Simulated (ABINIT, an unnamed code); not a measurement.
# Excitons of AlHO2 (Pmn2_1) on ever denser meshes, part 2 of 3

Aim: follow the lowest exciton of AlHO2 (Pmn2_1) as the mesh is refined.

ABINIT 10.8.3 and the unnamed code; LDA and many-body steps on it, plane waves. Known limits of the many-body steps: not at the basis limit; coarse k mesh; bindings not settled in the k mesh.

So far. Step 4 (Self-energy, 4×2×2 mesh, 43 bands, screening to 98 eV): The gap on the mesh goes from 6.01 eV to 8.57 eV, a correction of +2.56 eV. Step 5 (Excitons): The lowest state lies at 7.292 eV, 1.282 eV under the direct gap.

**6. Triplet (no exchange term)**

Level of this step: Bethe-Salpeter equation on LDA with a scissors shift, plane waves, norm-conserving pseudopotentials (ABINIT).

The input, run.abi:

```
acell 3*1.0 Angstrom
rprim 
  2.832030000000 0.000000000000 0.000000000000
  0.000000000000 4.224170000000 0.000000000000
  0.000000000000 0.000000000000 4.712470000000
ntypat 3
znucl 13 1 8
natom 8
typat 1 1 2 2 3 3 3 3
xred 
  0.000000000000 0.725100000000 -0.000000000000
  0.500000000000 0.274900000000 0.500000000000
  0.000000000000 0.800200000000 0.483400000000
  0.500000000000 0.199800000000 0.983400000000
  0.000000000000 0.501300000000 0.656000000000
  0.500000000000 0.498700000000 0.156000000000
  0.000000000000 0.000800000000 0.353000000000
  0.500000000000 0.999200000000 0.853000000000
pp_dirpath "pseudos"
pseudos "Al.upf, H.upf, O.upf"
ecut 36
ngkpt 4 2 2
nshiftk 1
shiftk 0 0 0
kptopt 1
chksymbreak 0
istwfk *1
occopt 1
irdwfk 1
optdriver 99
bs_calctype 1
mbpt_sciss 2.562 eV
bs_loband 9
nband 19
bs_exchange_term 0
bs_coulomb_term 11
bs_coupling 0
bs_algorithm 1
bs_freq_mesh 0 13 0.1 eV
zcut 0.15 eV
ecuteps 3.6
ecutwfn 18
inclvkb 2
irdscr 1
indata_prefix "in"
outdata_prefix "out"
tmpdata_prefix "tmp"
```

Launch:

```sh
$ OMP_NUM_THREADS=1 mpirun -n 4 abinit run.abi > log
```

Numbers of over 12 decimals in the logs are rounded to 6 here.

What it wrote:

```text
.Version 10.8.3 of ABINIT. v10.8.2 released Aug 2026.

 Symmetries : space group Pm n 2_1 (# 31); Bravais oP (primitive ortho.)
[... echo of the input left out ...]
== DATASET  1 ==================================================================
-   mpi_nproc: 4, omp_nthreads: 1 (-1 if OMP is not activated)

--- !DatasetInfo
iteration_state: {dtset: 1, }
dimensions: {natom: 8, nkpt: 12, mband: 19, nsppol: 1, nspinor: 1, nspden: 1, mpw: 1414, }
cutoff_energies: {ecut:  18.0, pawecutdg:  -1.0, }
electrons: {nelect:   3.20000000E+01, charge:   0.00000000E+00, occopt:   1.00000000E+00, tsmear:   1.00000000E-02, }

 Exciton: Calculation of dielectric properties by solving the Bethe-Salpeter equation
 in frequency domain and reciprocal space on a transitions basis set.
 Based on a program developed by L. Reining, V. Olevano, F. Sottile,
 S. Albrecht, and G. Onida. Incorporated in ABINIT by M. Giantomassi.

.Using double precision arithmetic ; gwpc =  8

[... cell and pseudopotentials left out ...]
--------------------------------------------------------------------------------

 ==== K-mesh for the wavefunctions ====
 Number of points in the irreducible wedge :    12
[... list of points left out ...]
 Together with  4 symmetry operations and time-reversal symmetry
 yields    16 points in the full Brillouin Zone.

 ==== Q-mesh for the screening function ====
 Number of points in the irreducible wedge :    12
[... list of points left out ...]
 Together with  4 symmetry operations and time-reversal symmetry
 yields    16 points in the full Brillouin Zone.

 vcoul_init : cutoff-mode = AUXILIARY_FUNCTION
 q-points for optical limit:   1
     1)      0.000010    0.000020    0.000030
 setmesh: FFT mesh size selected  =    20x   25x   30
[...]
Number of electrons calculated from density =   31.9617; Expected =   32.0000
 average of density, n =  0.084013
 r_s =    1.4164
 omega_plasma =   27.9594 [eV]

. Writing resonant excitonic Hamiltonian on file out_BSR; file size=   0.00 [Gb].
 Direct diagonalization of the resonant excitonic Hamiltonian, Matrix size= 384
. Using LAPACK sequential version.
 Excitonic eigenvalues in eV up to n=   32
   7.26632   7.48307   7.84802   8.28521   8.39640   9.04616   9.56309   9.64232
   9.78083   9.83873   9.85948   9.91174   9.97681  10.10849  10.17634  10.22589
  10.31276  10.35578  10.36314  10.44514  10.48097  10.48392  10.60549  10.63243
  10.63486  10.70869  10.71539  10.74682  10.78708  10.80429  10.81932  10.82171

 First excitonic eigenvalue=    7.27 [eV]
 Last  excitonic eigenvalue=   16.99 [eV]

 GW  direct gap       8.57  0.00 [eV]
 EXC direct gap       7.27  0.00 [eV]
 EXC binding energy   1.31  0.00 [eV]

 Excitonic eigenvalues up to the GW energy gap [eV]
  1 (  7.27  0.00)
  2 (  7.48  0.00)
  3 (  7.85  0.00)
  4 (  8.29  0.00)
  5 (  8.40  0.00)

 Macroscopic dielectric function:
 omega [eV] <KS_RPA_nlf>  <GW_RPA_nlf>  <BSE>
   0.0000   2.0057   0.0000   1.8009   0.0000   1.9880   0.0000
   0.1000   2.0058   0.0003   1.8009   0.0002   1.9881   0.0003
   0.2000   2.0061   0.0007   1.8011   0.0003   1.9884   0.0006
[...]
0.8000   2.0127   0.0027   1.8042   0.0012   1.9944   0.0024
   0.9000   2.0146   0.0030   1.8051   0.0014   1.9961   0.0027

 Writing KS-RPA macroscopic dielectric function without local fields to file: out_RPA_NLF_MDF
 Writing GW-RPA macroscopic dielectric function without local fields to file: out_GW_NLF_MDF
 Writing EXC Macroscopic dielectric function to file: out_EXC_MDF

== END DATASET(S) ==============================================================
================================================================================

 -outvars: echo values of variables after computation  --------
           etotal      0.0000000000E+00
            nband          19
             nkpt          12
          spgroup          31
 [... the other variables as echoed above ...]

 Calculation completed.
```

The lowest triplet lies at 7.266 eV; without spin-orbit coupling triplets are dark, so no spectrum is read.

**7. Beyond Tamm-Dancoff**

run.abi: that of step 6 with these lines changed.

```diff
@@ -34,5 +34,5 @@
 nband 19
-bs_exchange_term 0
+bs_exchange_term 1
 bs_coulomb_term 11
-bs_coupling 0
+bs_coupling 1
 bs_algorithm 1
```

What it wrote:

```text
.Version 10.8.3 of ABINIT. v10.8.2 released Aug 2026.

 Symmetries : space group Pm n 2_1 (# 31); Bravais oP (primitive ortho.)
[... echo of the input left out ...]
== DATASET  1 ==================================================================
-   mpi_nproc: 4, omp_nthreads: 1 (-1 if OMP is not activated)

--- !DatasetInfo
iteration_state: {dtset: 1, }
dimensions: {natom: 8, nkpt: 12, mband: 19, nsppol: 1, nspinor: 1, nspden: 1, mpw: 1414, }
cutoff_energies: {ecut:  18.0, pawecutdg:  -1.0, }
electrons: {nelect:   3.20000000E+01, charge:   0.00000000E+00, occopt:   1.00000000E+00, tsmear:   1.00000000E-02, }

 Exciton: Calculation of dielectric properties by solving the Bethe-Salpeter equation
 in frequency domain and reciprocal space on a transitions basis set.
 Based on a program developed by L. Reining, V. Olevano, F. Sottile,
 S. Albrecht, and G. Onida. Incorporated in ABINIT by M. Giantomassi.

.Using double precision arithmetic ; gwpc =  8

[... cell and pseudopotentials left out ...]
--------------------------------------------------------------------------------

 ==== K-mesh for the wavefunctions ====
 Number of points in the irreducible wedge :    12
[... list of points left out ...]
 Together with  4 symmetry operations and time-reversal symmetry
 yields    16 points in the full Brillouin Zone.

 ==== Q-mesh for the screening function ====
 Number of points in the irreducible wedge :    12
[... list of points left out ...]
 Together with  4 symmetry operations and time-reversal symmetry
 yields    16 points in the full Brillouin Zone.

 vcoul_init : cutoff-mode = AUXILIARY_FUNCTION
 q-points for optical limit:   1
     1)      0.000010    0.000020    0.000030
 setmesh: FFT mesh size selected  =    20x   25x   30
[...]
q = (  0.000000  1.270458  0.000000) [r.l.u.]
 q = (  0.000000  0.000000  1.417319) [r.l.u.]
 q = (  0.851759  0.000000  0.000000) [r.l.u.]
 q = (  0.000000  1.270458  0.000000) [r.l.u.]
 q = (  0.000000  0.000000  1.417319) [r.l.u.]
 Number of electrons calculated from density =   31.9617; Expected =   32.0000
 average of density, n =  0.084013
 r_s =    1.4164
 omega_plasma =   27.9594 [eV]

. Writing resonant excitonic Hamiltonian on file out_BSR; file size=   0.00 [Gb].
. Writing coupling excitonic Hamiltonian on file out_BSC; file size=   0.00 [Gb].
. Direct diagonalization of the full excitonic Hamiltonian, Matrix size= 768
. Using LAPACK sequential version to solve FHv = ev with H positive definite.
 First excitonic eigenvalue:    7.30 [eV].
 Last  excitonic eigenvalue:   17.03 [eV].

 GW  direct gap       8.57  0.00 [eV]
 EXC direct gap       7.30  0.00 [eV]
 EXC binding energy   1.27  0.00 [eV]

 Excitonic eigenvalues up to the GW energy gap [eV]
385 (  7.30  0.00)
386 (  7.51  0.00)
387 (  7.88  0.00)
388 (  8.34  0.00)
389 (  8.44  0.00)

 Macroscopic dielectric function:
 omega [eV] <KS_RPA_nlf>  <GW_RPA_nlf>  <BSE>
   0.0000   2.0057   0.0000   1.8009   0.0000   1.9748  -0.0000
   0.1000   2.0058   0.0003   1.8009   0.0002   1.9749   0.0003
   0.2000   2.0061   0.0007   1.8011   0.0003   1.9752   0.0006
[...]
0.8000   2.0127   0.0027   1.8042   0.0012   1.9810   0.0023
   0.9000   2.0146   0.0030   1.8051   0.0014   1.9827   0.0026

 Writing KS-RPA macroscopic dielectric function without local fields to file: out_RPA_NLF_MDF
 Writing GW-RPA macroscopic dielectric function without local fields to file: out_GW_NLF_MDF
 Writing EXC Macroscopic dielectric function to file: out_EXC_MDF

== END DATASET(S) ==============================================================
================================================================================

 -outvars: echo values of variables after computation  --------
           etotal      0.0000000000E+00
            nband          19
             nkpt          12
          spgroup          31
 [... the other variables as echoed above ...]

 Calculation completed.
```

This step gave:

| Property | Result |
| --- | --- |
| direct gap of the transition levels | 8.574 eV |
| transitions in the window | 384 |
| lowest state | 7.3 eV |
| binding of the lowest state below the direct gap | 1.274 eV |
| Coulomb term of one mesh cell | 1.347 eV |

The binding is 0.95 times the screened Coulomb term of one mesh cell (1.35 eV), so it is not shown settled.

The lowest state lies at 7.300 eV, 1.274 eV under the direct gap.

**8. Dielectric constant by perturbation theory**

This step: unnamed code; DFT, LDA, linear response to an electric field, plane waves, PAW.

The response to a uniform field gives ε∞, a yardstick for the screening that GW builds on its mesh.

The input, input.yaml:

```yaml
crystal:
  lattice:
    - [2.83203, 0.0, 0.0]
    - [0.0, 4.22417, 0.0]
    - [0.0, 0.0, 4.71247]
  atoms:
    - { symbol: Al, position: [0.0, 0.7251, 0.0] }
    - { symbol: Al, position: [0.5, 0.2749, 0.5] }
    - { symbol: H, position: [0.0, 0.8002, 0.4834] }
    - { symbol: H, position: [0.5, 0.1998, 0.9834] }
    - { symbol: O, position: [0.0, 0.5013, 0.656] }
    - { symbol: O, position: [0.5, 0.4987, 0.156] }
    - { symbol: O, position: [0.0, 0.0008, 0.353] }
    - { symbol: O, position: [0.5, 0.9992, 0.853] }
kpoints:
  mp_grid: { grid: [8, 6, 6] }
hamiltonian:
  xc: lda
scf:
  occupations: { method: fixed }
dielectric: {}
```

Launch:

```sh
$ dft run input.yaml --threads 4 --pin off --max-ram 5529MiB --backend cpu --events-out ev --progress --plain --runs-dir out
```

What it wrote:

```text
Engine: dft, x86_64-unknown-linux-gnu
Pseudopotentials: kind: paw
Pseudopotential: Al, paw, valence charge 3, recommended cutoff 420 eV (normal), Al.paw
Pseudopotential: H, paw, valence charge 1, recommended cutoff 420 eV (normal), H.paw
Pseudopotential: O, paw, valence charge 6, recommended cutoff 420 eV (normal), O.paw
Functional definition: SPW92
  exchange = slater_x
  correlation = pw_c
[...]
site 4:
[...]
site 5:
[...]
site 6:
[...]
0.00000    0.01451   -1.79059
    site 7:
        -1.55259    0.00000    0.00000
         0.00000   -2.17583   -0.01576
         0.00000   -0.01451   -1.79059
  Z* charge neutrality: 3.101e-3 e pre-enforcement
  solved inside a basis spanned on kpoints, on 8×6×6 k-points, its susceptibility summed on 10×8×6: ε∞ is read to err by 8.6e-3, Z* by 1.1e-2 e (field_mesh: kpoints solves on kpoints); Z* is corrected for what the basis lacks
[key lines of the parts left out:]
SCF converged after 8 iterations
Free energy (F): -3287.374462 eV
Fermi energy:    6.451582 eV
```

Run time: 32 s. Hardware: 4 threads; peak memory 1 GiB.

The field response gives a mean ε∞ of 3.21, which the model screening below takes as its input.

**9. Model screening**

This step: ABINIT 10.8.3; Bethe-Salpeter equation on LDA with a scissors shift, plane waves, norm-conserving pseudopotentials.

run.abi: that of step 7 with these lines changed.

```diff
@@ -32,9 +32,9 @@
 mbpt_sciss 2.562 eV
-bs_loband 9
-nband 19
+bs_loband 7
+nband 22
 bs_exchange_term 1
-bs_coulomb_term 11
-bs_coupling 1
-bs_algorithm 1
-bs_freq_mesh 0 13 0.1 eV
+bs_coulomb_term 21
+bs_coupling 0
+bs_algorithm 2
+bs_freq_mesh 0 15 0.1 eV
 zcut 0.15 eV
@@ -43,3 +43,6 @@
 inclvkb 2
-irdscr 1
+mdf_epsinf 3.21
+irdden 1
+bs_haydock_niter 300
+bs_haydock_tol -0.02 0
 indata_prefix "in"
```

Launch:

```sh
$ OMP_NUM_THREADS=1 mpirun -n 4 abinit run.abi > log
```

What it wrote:

```text
.Version 10.8.3 of ABINIT. v10.8.2 released Aug 2026.

 Symmetries : space group Pm n 2_1 (# 31); Bravais oP (primitive ortho.)
[... echo of the input left out ...]
== DATASET  1 ==================================================================
-   mpi_nproc: 4, omp_nthreads: 1 (-1 if OMP is not activated)

--- !DatasetInfo
iteration_state: {dtset: 1, }
dimensions: {natom: 8, nkpt: 12, mband: 22, nsppol: 1, nspinor: 1, nspden: 1, mpw: 1414, }
cutoff_energies: {ecut:  18.0, pawecutdg:  -1.0, }
[...]
0.1000   2.5387   0.0004   2.2468   0.0002   2.5355   0.0004
   0.2000   2.5391   0.0008   2.2470   0.0004   2.5360   0.0008
[...]
0.8000   2.5476   0.0034   2.2512   0.0017   2.5442   0.0033
   0.9000   2.5501   0.0039   2.2524   0.0019   2.5465   0.0037

== END DATASET(S) ==============================================================
================================================================================

 -outvars: echo values of variables after computation  --------
           etotal      0.0000000000E+00
            nband          22
             nkpt          12
          spgroup          31
 [... the other variables as echoed above ...]

 Calculation completed.
```

This step gave:

```
direct gap of the transition levels : 8.574 eV
transitions in the window           : 960
Coulomb term of one mesh cell       : 1.320 eV
```

**10. Empty states on the mesh, 4×4×4 mesh, 36 bands**

This step: DFT, LDA, plane waves, norm-conserving pseudopotentials.

run.abi: that of step 9 with these lines changed.

```diff
@@ -21,28 +21,15 @@
 ecut 36
-ngkpt 4 2 2
+ngkpt 4 4 4
 nshiftk 1
-shiftk 0 0 0
-kptopt 1
+shiftk 0.11 0.21 0.31
+kptopt 3
 chksymbreak 0
+iscf -2
+irdden 1
 istwfk *1
-occopt 1
-irdwfk 1
-optdriver 99
-bs_calctype 1
-mbpt_sciss 2.562 eV
-bs_loband 7
-nband 22
-bs_exchange_term 1
-bs_coulomb_term 21
-bs_coupling 0
-bs_algorithm 2
-bs_freq_mesh 0 15 0.1 eV
-zcut 0.15 eV
-ecuteps 3.6
-ecutwfn 18
-inclvkb 2
-mdf_epsinf 3.21
-irdden 1
-bs_haydock_niter 300
-bs_haydock_tol -0.02 0
+nband 36
+nbdbuf 4
+tolwfr 1e-09
+nstep 60
+prtvol 0
 indata_prefix "in"
```

What it wrote:

```text
.Version 10.8.3 of ABINIT. v10.8.2 released Aug 2026.

 Symmetries : space group Pm n 2_1 (# 31); Bravais oP (primitive ortho.)
[... echo of the input left out ...]
== DATASET  1 ==================================================================
-   mpi_nproc: 4, omp_nthreads: 1 (-1 if OMP is not activated)

--- !DatasetInfo
iteration_state: {dtset: 1, }
dimensions: {natom: 8, nkpt: 64, mband: 36, nsppol: 1, nspinor: 1, nspden: 1, mpw: 3943, }
cutoff_energies: {ecut:  36.0, pawecutdg:  -1.0, }
[...]
0.39276    0.49812    0.50401    0.54684    0.58965    0.64387    0.68634    0.69916
   0.71480    0.73841    0.74961    0.79927    0.82532    0.84314    0.86869    0.88083
   0.89703    0.93262    1.01733    1.04960
 prteigrs : prtvol=0 or 1, do not print more k-points.

== END DATASET(S) ==============================================================
================================================================================

 -outvars: echo values of variables after computation  --------
            nband          36
             nkpt          64
          spgroup          31
 [... the other variables as echoed above ...]

 Calculation completed.
```

This step gave:

```
gap                                                           : 6.276 eV
k of the valence top                                          : 0.0275, 0.0525, 0.0775
k of the conduction bottom                                    : 0.0275, 0.0525, 0.0775
least direct gap                                              : 6.276 eV
k points computed                                             : 64
lowest point of the top converged band, above the valence top : 18.63 eV
```

On this mesh the gap is 6.276 eV.

**11. Denser, shifted k mesh (4×4×4)**

This step: Bethe-Salpeter equation on LDA with a scissors shift, plane waves, norm-conserving pseudopotentials.

run.abi: that of step 10 with these lines changed.

```diff
@@ -26,10 +26,23 @@
 chksymbreak 0
-iscf -2
+istwfk *1
+occopt 1
+irdwfk 1
+optdriver 99
+bs_calctype 1
+mbpt_sciss 2.562 eV
+bs_loband 7
+nband 22
+bs_exchange_term 1
+bs_coulomb_term 21
+bs_coupling 0
+bs_algorithm 2
+bs_freq_mesh 0 15 0.1 eV
+zcut 0.15 eV
+ecuteps 3
+ecutwfn 18
+inclvkb 2
+mdf_epsinf 3.21
 irdden 1
-istwfk *1
-nband 36
-nbdbuf 4
-tolwfr 1e-09
-nstep 60
-prtvol 0
+bs_haydock_niter 300
+bs_haydock_tol -0.02 0
 indata_prefix "in"
```

What it wrote:

```text
.Version 10.8.3 of ABINIT. v10.8.2 released Aug 2026.

 Symmetries : space group Pm n 2_1 (# 31); Bravais oP (primitive ortho.)
[... echo of the input left out ...]
== DATASET  1 ==================================================================
-   mpi_nproc: 4, omp_nthreads: 1 (-1 if OMP is not activated)

--- !DatasetInfo
iteration_state: {dtset: 1, }
dimensions: {natom: 8, nkpt: 64, mband: 22, nsppol: 1, nspinor: 1, nspden: 1, mpw: 1409, }
cutoff_energies: {ecut:  18.0, pawecutdg:  -1.0, }
[...]
0.1000   2.5046   0.0004   2.2239   0.0002   2.5019   0.0004
   0.2000   2.5050   0.0008   2.2241   0.0004   2.5023   0.0008
[...]
0.8000   2.5127   0.0031   2.2280   0.0016   2.5099   0.0031
   0.9000   2.5149   0.0035   2.2292   0.0018   2.5121   0.0035

== END DATASET(S) ==============================================================
================================================================================

 -outvars: echo values of variables after computation  --------
           etotal      0.0000000000E+00
            nband          22
             nkpt          64
          spgroup          31
 [... the other variables as echoed above ...]

 Calculation completed.
```

Numbers from this step:

| Item | Value |
| --- | --- |
| direct gap of the transition levels | 8.838 eV |
| transitions in the window | 3840 |
| Coulomb term of one mesh cell | 0.8315 eV |

**12. Empty states on the mesh, 6×4×4 mesh, 36 bands**

This step: DFT, LDA, plane waves, norm-conserving pseudopotentials.

run.abi: that of step 11 with these lines changed.

```diff
@@ -21,3 +21,3 @@
 ecut 36
-ngkpt 4 4 4
+ngkpt 6 4 4
 nshiftk 1
@@ -26,23 +26,10 @@
 chksymbreak 0
+iscf -2
+irdden 1
 istwfk *1
-occopt 1
-irdwfk 1
-optdriver 99
-bs_calctype 1
-mbpt_sciss 2.562 eV
-bs_loband 7
-nband 22
-bs_exchange_term 1
-bs_coulomb_term 21
-bs_coupling 0
-bs_algorithm 2
-bs_freq_mesh 0 15 0.1 eV
-zcut 0.15 eV
-ecuteps 3
-ecutwfn 18
-inclvkb 2
-mdf_epsinf 3.21
-irdden 1
-bs_haydock_niter 300
-bs_haydock_tol -0.02 0
+nband 36
+nbdbuf 4
+tolwfr 1e-09
+nstep 60
+prtvol 0
 indata_prefix "in"
```

What it wrote:

```text
.Version 10.8.3 of ABINIT. v10.8.2 released Aug 2026.

 Symmetries : space group Pm n 2_1 (# 31); Bravais oP (primitive ortho.)
[... echo of the input left out ...]
== DATASET  1 ==================================================================
-   mpi_nproc: 4, omp_nthreads: 1 (-1 if OMP is not activated)

--- !DatasetInfo
iteration_state: {dtset: 1, }
dimensions: {natom: 8, nkpt: 96, mband: 36, nsppol: 1, nspinor: 1, nspden: 1, mpw: 3949, }
cutoff_energies: {ecut:  36.0, pawecutdg:  -1.0, }
[...]
0.39207    0.49728    0.50343    0.54633    0.58972    0.64395    0.68646    0.69943
   0.71547    0.73867    0.74965    0.80006    0.82701    0.84366    0.86923    0.88124
   0.89432    0.93418    1.01530    1.03934
 prteigrs : prtvol=0 or 1, do not print more k-points.

== END DATASET(S) ==============================================================
================================================================================

 -outvars: echo values of variables after computation  --------
            nband          36
             nkpt          96
          spgroup          31
 [... the other variables as echoed above ...]

 Calculation completed.
```

Numbers from this step:

```
gap                                                           : 6.256 eV
k of the valence top                                          : 0.0183, 0.0525, 0.0775
k of the conduction bottom                                    : 0.0183, 0.0525, 0.0775
least direct gap                                              : 6.256 eV
k points computed                                             : 96
lowest point of the top converged band, above the valence top : 18.17 eV
```

On this mesh the gap is 6.256 eV.

(Continued in part 3 of 3.)

[Paths, hosts, dates, memory and timing lines, banners, echoed tables and standing remarks are left out of the program output.]

[Logs are printed without paths, hosts, clocks, repeated set-up lines and the standing remarks that a program may print on its own settings, such as how far it seeks lower states.]

[Runs of the session that timed out or met a known fault of the program may be left out.]

[Hosts, paths, dates, database ids (printed as entryN), source tags and the programs' standing remarks are cut or masked in the printed files.]

[G0W0 gaps are taken among the corrected bands and points alone; a level outside them can change the order at an edge.]

[Where the unnamed code stands beside ABINIT at settings called matched, ABINIT's density can come from a denser mesh and the files from another edition; pairs whose starting gaps differed by over 0.03 eV were left out, so agreement reads better than it is.]
